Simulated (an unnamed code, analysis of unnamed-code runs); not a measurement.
# Calculated records

## A hop of H in CaLa2S4 (I-42d), charge +1

The cell holds 113 atoms: 16 Ca, 32 La, 64 S and 1 H. Its edges and angles: a = 14.831 Å, b = 14.831 Å, c = 14.831 Å, α = 109.6°, β = 109.6°, γ = 109.2°. It derives from CaLa2S4 (space group I-42d). Nearest the centre at fractional (0.578, 0.651, 0.718): S106 at 0.71 Å, H113 at 1.45 Å, La104 at 2.36 Å, S27 at 2.87 Å, Ca99 at 2.89 Å, S107 at 2.90 Å, La102 at 3.21 Å, La103 at 3.22 Å. The cell carries charge +1.

```yaml
method: plane-wave PAW DFT, PBEsol; relaxation of all atoms of a defect supercell at fixed charge in a uniform background (and 1 further level or step)
program: unnamed code
settings_of_one_run: cutoff 420 eV, 1×1×1 k-mesh, hop length ideal 2.19482 Å
cost: 3 runs, 60 min in all on 4 threads of Arm Neoverse V2, shared host (the runs of this entry)
notes: The cell carries charge +1 in a uniform background. One k-point samples the zone, so gaps and level spacings can miss the band edges. Keep in mind: one k-point off the zone centre stands for the whole zone; spin–orbit coupling, which can matter with heavy atoms, is left out.
barrier_forward: 0.24 eV (in doubt, see below)
barrier_backward: 0.27 eV
end_less_start: -0.03 eV
hop_length: 2.78 Å
band_iterations_as_the_log_counts_them: 10
```

The top of the band lies 0.24 eV above the start and 0.27 eV above the end. In at least one step between neighbouring images a covalent bond changes partner or an atom goes far. The images sample such a step coarsely, so the top may lie higher.

[Logs are printed without paths, hosts, clocks, repeated set-up lines and the standing remarks that a program may print on its own settings, such as how far it seeks lower states.]

[Hosts, paths, dates, database ids (printed as entryN), source tags and the programs' standing remarks are cut or masked in the printed files.]
